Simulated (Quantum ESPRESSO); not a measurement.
# How the functional moves the magnetism of RbMnF3, part 3 of 3

How much do the magnetic results of RbMnF3 hang on the functional?

Quantum ESPRESSO 7.5; LDA with U = 4 eV on Mn d (ortho-atomic projectors); plane waves with GBRV 1.5 LDA potentials, no spin-orbit coupling (settings of the first rung).

So far, largest spin moment in the atom's sphere (μB): step 2 (rung 1, start ferro +, LDA GBRV, Quantum ESPRESSO) 4.23; step 7 (rung 3, start antiferro q=(0,0,1/2) +-, PBE GBRV, Quantum ESPRESSO) 4.25; step 8 (rung 4, start ferro +, GBRV PBE, Quantum ESPRESSO) 4.24; step 9 (rung 4, start antiferro q=(0,0,1/2) +-, GBRV PBE, Quantum ESPRESSO) 4.23; step 10 (rung 5, start ferro +, revPBE GBRV PBE, Quantum ESPRESSO) 4.26.

### 11. Rung 5, start antiferro q=(0,0,1/2) +-

Level of this step: revPBE with U = 4 eV on Mn d (ortho-atomic projectors); plane waves with GBRV 1.5 PBE potentials, no spin-orbit coupling (Quantum ESPRESSO).

pw.in reads:

```
&CONTROL
  calculation = 'scf'
  prefix = 'pwscf'
  outdir = './tmp'
  pseudo_dir = './pseudo'
  disk_io = 'nowf'
/
&SYSTEM
  ibrav = 0
  nat = 10
  ntyp = 4
  ecutwfc = 40
  ecutrho = 280
  nbnd = 59
  input_dft = 'revpbe'
  occupations = 'smearing'
  smearing = 'fd'
  degauss = 0.00999582
  nspin = 2
  starting_magnetization(1) = 0
  starting_magnetization(2) = 0.3
  starting_magnetization(3) = -0.3
  starting_magnetization(4) = 0
/
&ELECTRONS
  conv_thr = 2d-08
  electron_maxstep = 150
  mixing_beta = 0.3
/
ATOMIC_SPECIES
Rb     85.4678 rb_pbe_v1.uspp.F.UPF
Mn1    54.9380 mn_pbe_v1.5.uspp.F.UPF
Mn2    54.9380 mn_pbe_v1.5.uspp.F.UPF
F      18.9984 f_pbe_v1.4.uspp.F.UPF
CELL_PARAMETERS angstrom
   4.2324721400    0.0000000000    0.0000000000
   0.0000000000    4.2324721400    0.0000000000
   0.0000000000    0.0000000000    8.4649442800
ATOMIC_POSITIONS crystal
Rb      0.0000000000    0.0000000000    0.0000000000
Rb      0.0000000000    0.0000000000    0.5000000000
Mn1     0.5000000000    0.5000000000    0.2500000000
Mn2     0.5000000000    0.5000000000    0.7500000000
F       0.5000000000    0.0000000000    0.2500000000
F       0.5000000000    0.0000000000    0.7500000000
F       0.5000000000    0.5000000000    0.0000000000
F       0.5000000000    0.5000000000    0.5000000000
F       0.0000000000    0.5000000000    0.2500000000
F       0.0000000000    0.5000000000    0.7500000000
K_POINTS automatic
6 6 3 0 0 0
HUBBARD {ortho-atomic}
U Mn1-3d 4.0000
U Mn2-3d 4.0000
```

Command:

```sh
OMP_NUM_THREADS=1 mpirun -n 2 pw.x -nk 2 -in pw.in > pw.out
```

The program printed:

```text
     [... lines left out ...]
Program PWSCF v.7.5 starts
     [... lines left out ...]
     number of atoms/cell      =           10
     [... lines left out ...]
     number of electrons       =        90.00
     number of Kohn-Sham states=           59
     kinetic-energy cutoff     =      40.0000  Ry
     charge density cutoff     =     280.0000  Ry
     scf convergence threshold =      2.0E-08
     [... lines left out ...]
     16 Sym. Ops., with inversion, found ( 8 have fractional translation)
     [... lines left out ...]
     number of k points=    20  Fermi-Dirac smearing, width (Ry)=  0.0100
     [... lines left out ...]
     iteration # 11     ecut=    40.00 Ry     beta= 0.30
     [... lines left out ...]
     Magnetic moment per site  (integrated on atomic sphere of radius R)
     atom   1 (R=0.292)  charge=  7.3656  magn= -0.0000
     atom   2 (R=0.292)  charge=  7.3656  magn= -0.0000
     atom   3 (R=0.206)  charge= 12.3706  magn=  4.2546
     atom   4 (R=0.206)  charge= 12.3706  magn= -4.2546
     atom   5 (R=0.206)  charge=  6.7423  magn=  0.0477
     atom   6 (R=0.206)  charge=  6.7423  magn= -0.0477
     atom   7 (R=0.206)  charge=  6.7420  magn= -0.0000
     atom   8 (R=0.206)  charge=  6.7420  magn= -0.0000
     atom   9 (R=0.206)  charge=  6.7423  magn=  0.0477
     atom  10 (R=0.206)  charge=  6.7423  magn= -0.0477
     [... lines left out ...]
     Tr[ns(  3)] (up, down, total) =   4.98392  0.20332  5.18724
     [... lines left out ...]
     Tr[ns(  4)] (up, down, total) =   0.20332  4.98392  5.18724
     [... lines left out ...]
     the Fermi energy is     8.3713 ev
!    total energy              =    -821.66413913 Ry
     estimated scf accuracy    <          4.1E-09 Ry
     smearing contrib. (-TS)   =      -0.00000004 Ry
     [... lines left out ...]
     total magnetization       =    -0.00 Bohr mag/cell
     absolute magnetization    =     9.91 Bohr mag/cell
     convergence has been achieved in  11 iterations
```

Elapsed: 2.5 min, on 2 MPI ranks of Intel Xeon Platinum 8175M at 2.50GHz (Skylake/Cascade Lake), shared host; peak memory 0.7 GiB; 5 min of CPU time.

This step gave:

| Quantity | Value |
| --- | --- |
| magnetization | 0 μB |
| final state | antiferromagnetic |
| largest moment | 4.255 μB |

### 12. Rung 6, start ferro +

pw.in reads:

```
&CONTROL
  calculation = 'scf'
  prefix = 'pwscf'
  outdir = './tmp'
  pseudo_dir = './pseudo'
  disk_io = 'nowf'
/
&SYSTEM
  ibrav = 0
  nat = 5
  ntyp = 3
  ecutwfc = 40
  ecutrho = 280
  nbnd = 34
  input_dft = 'rpbe'
  occupations = 'smearing'
  smearing = 'fd'
  degauss = 0.00999582
  nspin = 2
  starting_magnetization(1) = 0
  starting_magnetization(2) = 0.3
  starting_magnetization(3) = 0
/
&ELECTRONS
  conv_thr = 1d-08
  electron_maxstep = 150
  mixing_beta = 0.3
/
ATOMIC_SPECIES
Rb     85.4678 rb_pbe_v1.uspp.F.UPF
Mn     54.9380 mn_pbe_v1.5.uspp.F.UPF
F      18.9984 f_pbe_v1.4.uspp.F.UPF
CELL_PARAMETERS angstrom
   4.2324721400    0.0000000000    0.0000000000
   0.0000000000    4.2324721400    0.0000000000
   0.0000000000    0.0000000000    4.2324721400
ATOMIC_POSITIONS crystal
Rb      0.0000000000    0.0000000000    0.0000000000
Mn      0.5000000000    0.5000000000    0.5000000000
F       0.5000000000    0.0000000000    0.5000000000
F       0.5000000000    0.5000000000    0.0000000000
F       0.0000000000    0.5000000000    0.5000000000
K_POINTS automatic
6 6 6 0 0 0
HUBBARD {ortho-atomic}
U Mn-3d 4.0000
```

The program printed:

```text
     [... lines left out ...]
Program PWSCF v.7.5 starts
     [... lines left out ...]
     number of atoms/cell      =            5
     [... lines left out ...]
     number of electrons       =        45.00
     number of Kohn-Sham states=           34
     kinetic-energy cutoff     =      40.0000  Ry
     charge density cutoff     =     280.0000  Ry
     scf convergence threshold =      1.0E-08
     [... lines left out ...]
     48 Sym. Ops., with inversion, found
     [... lines left out ...]
     number of k points=    20  Fermi-Dirac smearing, width (Ry)=  0.0100
     [... lines left out ...]
     iteration # 10     ecut=    40.00 Ry     beta= 0.30
     [... lines left out ...]
     Magnetic moment per site  (integrated on atomic sphere of radius R)
     atom   1 (R=0.292)  charge=  7.3694  magn=  0.0007
     atom   2 (R=0.206)  charge= 12.3715  magn=  4.2640
     atom   3 (R=0.206)  charge=  6.7472  magn=  0.0485
     atom   4 (R=0.206)  charge=  6.7472  magn=  0.0485
     atom   5 (R=0.206)  charge=  6.7472  magn=  0.0485
     [... lines left out ...]
     Tr[ns(  2)] (up, down, total) =   4.98482  0.19801  5.18283
     [... lines left out ...]
     the Fermi energy is     8.3728 ev
!    total energy              =    -410.90179474 Ry
     estimated scf accuracy    <          4.7E-09 Ry
     smearing contrib. (-TS)   =      -0.00000005 Ry
     [... lines left out ...]
     total magnetization       =     5.00 Bohr mag/cell
     absolute magnetization    =     5.01 Bohr mag/cell
     convergence has been achieved in  10 iterations
```

Wall time 35 s (2 MPI ranks); peak memory 0.36 GiB; 71 s of CPU time.

Numbers from this step:

```
magnetization  : 5 μB
final state    : ferromagnetic
largest moment : 4.264 μB
```

### 13. Rung 6, start antiferro q=(0,0,1/2) +-

pw.in reads:

```
&CONTROL
  calculation = 'scf'
  prefix = 'pwscf'
  outdir = './tmp'
  pseudo_dir = './pseudo'
  disk_io = 'nowf'
/
&SYSTEM
  ibrav = 0
  nat = 10
  ntyp = 4
  ecutwfc = 40
  ecutrho = 280
  nbnd = 59
  input_dft = 'rpbe'
  occupations = 'smearing'
  smearing = 'fd'
  degauss = 0.00999582
  nspin = 2
  starting_magnetization(1) = 0
  starting_magnetization(2) = 0.3
  starting_magnetization(3) = -0.3
  starting_magnetization(4) = 0
/
&ELECTRONS
  conv_thr = 2d-08
  electron_maxstep = 150
  mixing_beta = 0.3
/
ATOMIC_SPECIES
Rb     85.4678 rb_pbe_v1.uspp.F.UPF
Mn1    54.9380 mn_pbe_v1.5.uspp.F.UPF
Mn2    54.9380 mn_pbe_v1.5.uspp.F.UPF
F      18.9984 f_pbe_v1.4.uspp.F.UPF
CELL_PARAMETERS angstrom
   4.2324721400    0.0000000000    0.0000000000
   0.0000000000    4.2324721400    0.0000000000
   0.0000000000    0.0000000000    8.4649442800
ATOMIC_POSITIONS crystal
Rb      0.0000000000    0.0000000000    0.0000000000
Rb      0.0000000000    0.0000000000    0.5000000000
Mn1     0.5000000000    0.5000000000    0.2500000000
Mn2     0.5000000000    0.5000000000    0.7500000000
F       0.5000000000    0.0000000000    0.2500000000
F       0.5000000000    0.0000000000    0.7500000000
F       0.5000000000    0.5000000000    0.0000000000
F       0.5000000000    0.5000000000    0.5000000000
F       0.0000000000    0.5000000000    0.2500000000
F       0.0000000000    0.5000000000    0.7500000000
K_POINTS automatic
6 6 3 0 0 0
HUBBARD {ortho-atomic}
U Mn1-3d 4.0000
U Mn2-3d 4.0000
```

The program printed:

```text
     [... lines left out ...]
Program PWSCF v.7.5 starts
     [... lines left out ...]
     number of atoms/cell      =           10
     [... lines left out ...]
     number of electrons       =        90.00
     number of Kohn-Sham states=           59
     kinetic-energy cutoff     =      40.0000  Ry
     charge density cutoff     =     280.0000  Ry
     scf convergence threshold =      2.0E-08
     [... lines left out ...]
     16 Sym. Ops., with inversion, found ( 8 have fractional translation)
     [... lines left out ...]
     number of k points=    20  Fermi-Dirac smearing, width (Ry)=  0.0100
     [... lines left out ...]
     iteration # 11     ecut=    40.00 Ry     beta= 0.30
     [... lines left out ...]
     Magnetic moment per site  (integrated on atomic sphere of radius R)
     atom   1 (R=0.292)  charge=  7.3694  magn= -0.0000
     atom   2 (R=0.292)  charge=  7.3694  magn= -0.0000
     atom   3 (R=0.206)  charge= 12.3726  magn=  4.2575
     atom   4 (R=0.206)  charge= 12.3726  magn= -4.2575
     atom   5 (R=0.206)  charge=  6.7470  magn=  0.0474
     atom   6 (R=0.206)  charge=  6.7470  magn= -0.0474
     atom   7 (R=0.206)  charge=  6.7467  magn= -0.0000
     atom   8 (R=0.206)  charge=  6.7467  magn= -0.0000
     atom   9 (R=0.206)  charge=  6.7470  magn=  0.0474
     atom  10 (R=0.206)  charge=  6.7470  magn= -0.0474
     [... lines left out ...]
     Tr[ns(  3)] (up, down, total) =   4.98413  0.20248  5.18661
     [... lines left out ...]
     Tr[ns(  4)] (up, down, total) =   0.20248  4.98413  5.18661
     [... lines left out ...]
     the Fermi energy is     8.4368 ev
!    total energy              =    -821.80484068 Ry
     estimated scf accuracy    <          3.2E-09 Ry
     smearing contrib. (-TS)   =      -0.00000003 Ry
     [... lines left out ...]
     total magnetization       =    -0.00 Bohr mag/cell
     absolute magnetization    =     9.91 Bohr mag/cell
     convergence has been achieved in  11 iterations
```

It took 2.5 min on 2 MPI ranks; peak memory 0.71 GiB.

This step gave:

| Item | Value |
| --- | --- |
| magnetization | 0 μB |
| final state | antiferromagnetic |
| largest moment | 4.258 μB |

### 14. What a mistake does

One input was spoiled on purpose, to see how the program answers.

pw.in reads:

```
&CONTROL
  calculation = 'scf'
  prefix = 'pwscf'
  outdir = './tmp'
  pseudo_dir = './pseudo'
  disk_io = 'nowf'
/
&SYSTEM
  ibrav = 0
  nat = 5
  ntyp = 3
  input_dft = 'pbe96x'
  ecutwfc = 40
  ecutrho = 280
  nbnd = 34
  occupations = 'smearing'
  smearing = 'fd'
  degauss = 0.00999582
  nspin = 2
  starting_magnetization(1) = 0
  starting_magnetization(2) = 0.3
  starting_magnetization(3) = 0
/
&ELECTRONS
  conv_thr = 1d-08
  electron_maxstep = 75
  mixing_beta = 0.3
/
ATOMIC_SPECIES
Rb     85.4678 rb_pbesol_v1.uspp.F.UPF
Mn     54.9380 mn_pbesol_v1.5.uspp.F.UPF
F      18.9984 f_pbesol_v1.4.uspp.F.UPF
CELL_PARAMETERS angstrom
   4.2324721400    0.0000000000    0.0000000000
   0.0000000000    4.2324721400    0.0000000000
   0.0000000000    0.0000000000    4.2324721400
ATOMIC_POSITIONS crystal
Rb      0.0000000000    0.0000000000    0.0000000000
Mn      0.5000000000    0.5000000000    0.5000000000
F       0.5000000000    0.0000000000    0.5000000000
F       0.5000000000    0.5000000000    0.0000000000
F       0.0000000000    0.5000000000    0.5000000000
K_POINTS automatic
6 6 6 0 0 0
HUBBARD {ortho-atomic}
U Mn-3d 4.0000
```

The program printed:

```text
[banner, memory and clock lines left out]
Program PWSCF v.7.5 starts

     IMPORTANT: XC functional enforced from input :
     Exchange-correlation= PBE96X
                           (   0   0   3   4   0   0   0)
     Any further DFT definition will be discarded
     Please, verify this is what you really want

     Message from routine setup:
     using ibrav=0 with symmetry is DISCOURAGED, use correct ibrav instead

     bravais-lattice index     =            0
     lattice parameter (alat)  =       7.9982  a.u.
     unit-cell volume          =     511.6570 (a.u.)^3
     number of atoms/cell      =            5
     number of atomic types    =            3
     number of electrons       =        45.00
     number of Kohn-Sham states=           34
     kinetic-energy cutoff     =      40.0000  Ry
     charge density cutoff     =     280.0000  Ry
     scf convergence threshold =      1.0E-08
     mixing beta               =       0.3000
     number of iterations used =            8  plain     mixing
     Exchange-correlation= PBE96X
                           (   0   0   3   4   0   0   0)
     Hubbard projectors: ortho-atomic
     Hubbard parameters of DFT+U (Dudarev formulation) in eV:
     U(Mn-3d) =  4.0000

     Internal variables: lda_plus_u =T, lda_plus_u_kind = 0

     Internal variables: orbital_resolved =F, hub_pot_fix =F, apply_U = F

     [... lines left out ...]
     PseudoPot. # 1 for Rb read from file:
     rb_pbesol_v1.uspp.F.UPF
     Pseudo is Ultrasoft + core correction, Zval =  9.0

     PseudoPot. # 2 for Mn read from file:
     mn_pbesol_v1.5.uspp.F.UPF
     Pseudo is Ultrasoft + core correction, Zval = 15.0

     PseudoPot. # 3 for F  read from file:
     f_pbesol_v1.4.uspp.F.UPF
     Pseudo is Ultrasoft, Zval =  7.0

     atomic species   valence    mass     pseudopotential
     Rb                9.00    85.46780     Rb( 1.00)
     Mn               15.00    54.93800     Mn( 1.00)
     F                 7.00    18.99840     F ( 1.00)

     Starting magnetic structure
     atomic species   magnetization
     Rb              0.000
     Mn              0.300
     F               0.000

     48 Sym. Ops., with inversion, found

   Cartesian axes

     site n.     atom                  positions (alat units)
         1        Rb     tau(   1) = (   0.0000000   0.0000000   0.0000000  )
         2        Mn     tau(   2) = (   0.5000000   0.5000000   0.5000000  )
         3        F      tau(   3) = (   0.5000000   0.0000000   0.5000000  )
         4        F      tau(   4) = (   0.5000000   0.5000000   0.0000000  )
         5        F      tau(   5) = (   0.0000000   0.5000000   0.5000000  )

     number of k points=    20  Fermi-Dirac smearing, width (Ry)=  0.0100

     Dense  grid:    40483 G-vectors     FFT dimensions: (  45,  45,  45)

     Smooth grid:    17461 G-vectors     FFT dimensions: (  36,  36,  36)

     Check: negative core charge=   -0.000023
     Generating pointlists ...
     new r_m :   0.2917 (alat units)  2.3329 (a.u.) for type    1
     new r_m :   0.2063 (alat units)  1.6496 (a.u.) for type    2
     new r_m :   0.2063 (alat units)  1.6496 (a.u.) for type    3

     Initial potential from superposition of free atoms

     starting charge      43.9942, renormalised to      45.0000

     negative rho (up, down):  3.560E-02 3.562E-02

     STARTING HUBBARD OCCUPATIONS:

     =================== HUBBARD OCCUPATIONS ===================
     ------------------------ ATOM    2 ------------------------
     Tr[ns(  2)] (up, down, total) =   5.00000  0.00000  5.00000
     Atomic magnetic moment for atom   2 =   5.00000
     [... lines left out ...]
     Number of occupied Hubbard levels =    5.0000

     Atomic wfc used for Hubbard projectors are orthogonalized

     Starting wfcs are   35 randomized atomic wfcs

     Self-consistent Calculation

     iteration #  1     ecut=    40.00 Ry     beta= 0.30
     Davidson diagonalization with overlap
     ethr =  1.00E-02,  avg # of iterations =  6.3

     =================== HUBBARD OCCUPATIONS ===================
     ------------------------ ATOM    2 ------------------------
     Tr[ns(  2)] (up, down, total) =   0.73474  0.36640  1.10114
     Atomic magnetic moment for atom   2 =   0.36833
     [... lines left out ...]
     Number of occupied Hubbard levels =    1.1011

     negative rho (up, down):  3.366E-02 3.363E-02

     total energy              =    -340.86277002 Ry
     estimated scf accuracy    <      27.03416593 Ry

     total magnetization       =     0.43 Bohr mag/cell
     absolute magnetization    =     0.66 Bohr mag/cell

     [... further iterations left out ...]

     iteration # 14     ecut=    40.00 Ry     beta= 0.30
     Davidson diagonalization with overlap
     ethr =  2.97E-10,  avg # of iterations =  2.5

     negative rho (up, down):  3.384E-02 3.383E-02

     Magnetic moment per site  (integrated on atomic sphere of radius R)
     atom   1 (R=0.292)  charge=  7.0249  magn= -0.0003
     atom   2 (R=0.206)  charge= 11.6436  magn=  0.8547
     atom   3 (R=0.206)  charge=  6.1438  magn=  0.0434
     atom   4 (R=0.206)  charge=  6.1438  magn=  0.0434
     atom   5 (R=0.206)  charge=  6.1438  magn=  0.0434

     End of self-consistent calculation

     =================== HUBBARD OCCUPATIONS ===================
     ------------------------ ATOM    2 ------------------------
     Tr[ns(  2)] (up, down, total) =   3.06832  2.02932  5.09764
     Atomic magnetic moment for atom   2 =   1.03900
     [... lines left out ...]
     Number of occupied Hubbard levels =    5.0976

     [... lines left out ...]
     the Fermi energy is    21.4418 ev

!    total energy              =    -346.53105694 Ry
     estimated scf accuracy    <          3.3E-09 Ry
     smearing contrib. (-TS)   =      -0.01213375 Ry
     internal energy E=F+TS    =    -346.51892319 Ry

     The total energy is F=E-TS. E is the sum of the following terms:
     one-electron contribution =    -215.88572101 Ry
     hartree contribution      =     114.29437097 Ry
     xc contribution           =      -0.84372374 Ry
     ewald contribution        =    -244.26834454 Ry
     Hubbard energy            =       0.18449512 Ry

     total magnetization       =     1.17 Bohr mag/cell
     absolute magnetization    =     1.18 Bohr mag/cell

     convergence has been achieved in  14 iterations
```

Run time: 49 s. Hardware: 2 MPI ranks; peak memory 0.36 GiB.

The run converged, but its input is faulty, so its numbers are not to be trusted.

The fault in the input: a mistyped functional, which the program reads as gradient terms without local exchange and correlation.

The two runs compared:

```
                   quantity  this run  same start on sound input  difference
        largest moment (μB)   0.85474                     4.2420       -3.39
         magnetization (μB)     1.172                          5       -3.83
absolute magnetization (μB)     1.181                      5.005       -3.82
```

The two runs differ clearly in the largest moment: 0.855 μB against 4.24 μB.

### 15. The rungs together

Ladder, by row:

```
rung  functional       potentials  state from the first start  state from the second start  second less first (meV a seeded atom)  moment, first (μB)  moment, second (μB)  CPU time (s)
   1         LDA     GBRV 1.5 LDA               ferromagnetic            antiferromagnetic                                 -11.55               4.228                 4.22         354.7
   2      PBEsol  GBRV 1.5 PBEsol               ferromagnetic            antiferromagnetic                                  -8.93               4.242                4.235         354.2
   3         PBE     GBRV 1.5 PBE               ferromagnetic            antiferromagnetic                                 -9.569               4.252                4.245         383.4
   4          WC     GBRV 1.5 PBE               ferromagnetic            antiferromagnetic                                 -8.684               4.241                4.234         371.5
   5      revPBE     GBRV 1.5 PBE               ferromagnetic            antiferromagnetic                                 -8.545               4.261                4.255           370
   6        RPBE     GBRV 1.5 PBE               ferromagnetic            antiferromagnetic                                 -8.512               4.264                4.258         374.1
```

### 16. What came out

| Quantity | Value |
| --- | --- |
| range of the largest moment, first start | 4.23 to 4.26 μB; second start 4.22 to 4.26 μB |
| range of CPU time | 5.9 min to 6.4 min |
| range of the energy difference | -11.6 to -8.51 meV a seeded atom |

In words: For the first start the functionals give moments from 4.23 to 4.26 μB; all use the same cell, so differences in their own lattice constants don't enter. Rungs 4, 5 and 6 use pseudopotentials made with another functional. Energies are free energies at an electronic temperature of 1580 K, which lowers moments and differences where the moments are itinerant.

[Logs and program files are shortened in this print: banners, set-up blocks, solver, clock and traceback lines can be left out without a mark of their own.]

[Logs are printed without paths, hosts, clocks, repeated set-up lines and the standing remarks that a program may print on its own settings, such as how far it seeks lower states.]

[Hosts, paths, dates, database ids (printed as entryN), source tags and the programs' standing remarks are cut or masked in the printed files.]

[Where a cell is said to come from a database of computed structures, the database is the Materials Project.]
